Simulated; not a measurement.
# Cs2CdCl4 (I4/mmm): least direct gap against volume

The cell of Cs2CdCl4 (I4/mmm) is scaled evenly and the response computed anew at each volume, on one mesh. The atoms keep their fractional positions.

Symmetry: I4/mmm, No. 139, tetragonal system. The conventional cell has a = 5.260 Å, b = 5.260 Å, c = 16.880 Å, α = 90.00°, β = 90.00°, γ = 90.00°. Cs on site e has 9 Cl at 3.51 to 3.72 Å as nearest neighbours. Cd on site a has 6 Cl at 2.52 to 2.63 Å as nearest neighbours. Around Cl on site c lie 2 Cd at 2.63 Å. Around Cl on site e lie 1 Cd at 2.52 Å.

Method: PBEsol, independent particles, k-mesh 6×6×6 with interpolation inside its cells, Gaussian parameter 0.1 eV.

Launch of the response step: `dft run input.yaml --threads 4 --pin off --max-ram 8192MiB --backend cpu --events-out ev --progress --plain --runs-dir out`. The series took 17.9 min in all, on 4 threads of Intel(R) Xeon(R) Processor @ 2.50GHz (Skylake/Cascade Lake), with other jobs on the host.

| V/V₀ | V (Å³, primitive cell) | least direct gap (eV) |
| --- | --- | --- |
| 0.94 | 219.50 | 4.172 |
| 0.96 | 224.17 | ? |
| 0.98 | 228.84 | 3.956 |
| 1.00 | 233.51 | 3.853 |
| 1.02 | 238.18 | 3.753 |
| 1.04 | 242.86 | 3.657 |
| 1.06 | 247.53 | 3.563 |

For small changes the quantity should be close to linear in ln V.

Working, on the rows shown:

| x = ln(V/V₀) | y = least direct gap |
| --- | --- |
| -0.0618754 | 4.172 |
| -0.0202027 | 3.956 |
| 0 | 3.853 |
| 0.0198026 | 3.753 |
| 0.0392207 | 3.657 |
| 0.0582689 | 3.563 |

Means: x̄ = 0.005869, ȳ = 3.8257. Σ(x − x̄)(y − ȳ) = -0.04742, Σ(x − x̄)² = 0.009356. Slope = -0.04742 / 0.009356 = -5.069; intercept = ȳ − slope · x̄ = 3.8554. The line misses the rows shown by at most 0.003 eV.

Question: Fill in the last column of the withheld row.

Answer: At x = -0.040822 the line gives y = 4.0623 eV. The run gave 4.062 eV, so the interpolation holds to the digits printed.

Between the rows on either side of x = 0 the slope is (3.753 − 3.956) / (0.019803 − (-0.020203)) = -5.074. That is a volume deformation potential of -5.1 eV: the least direct gap on this mesh widens by 51 meV for each per cent of compression. PBEsol gaps are as a rule too small. Spin-orbit coupling is left out.
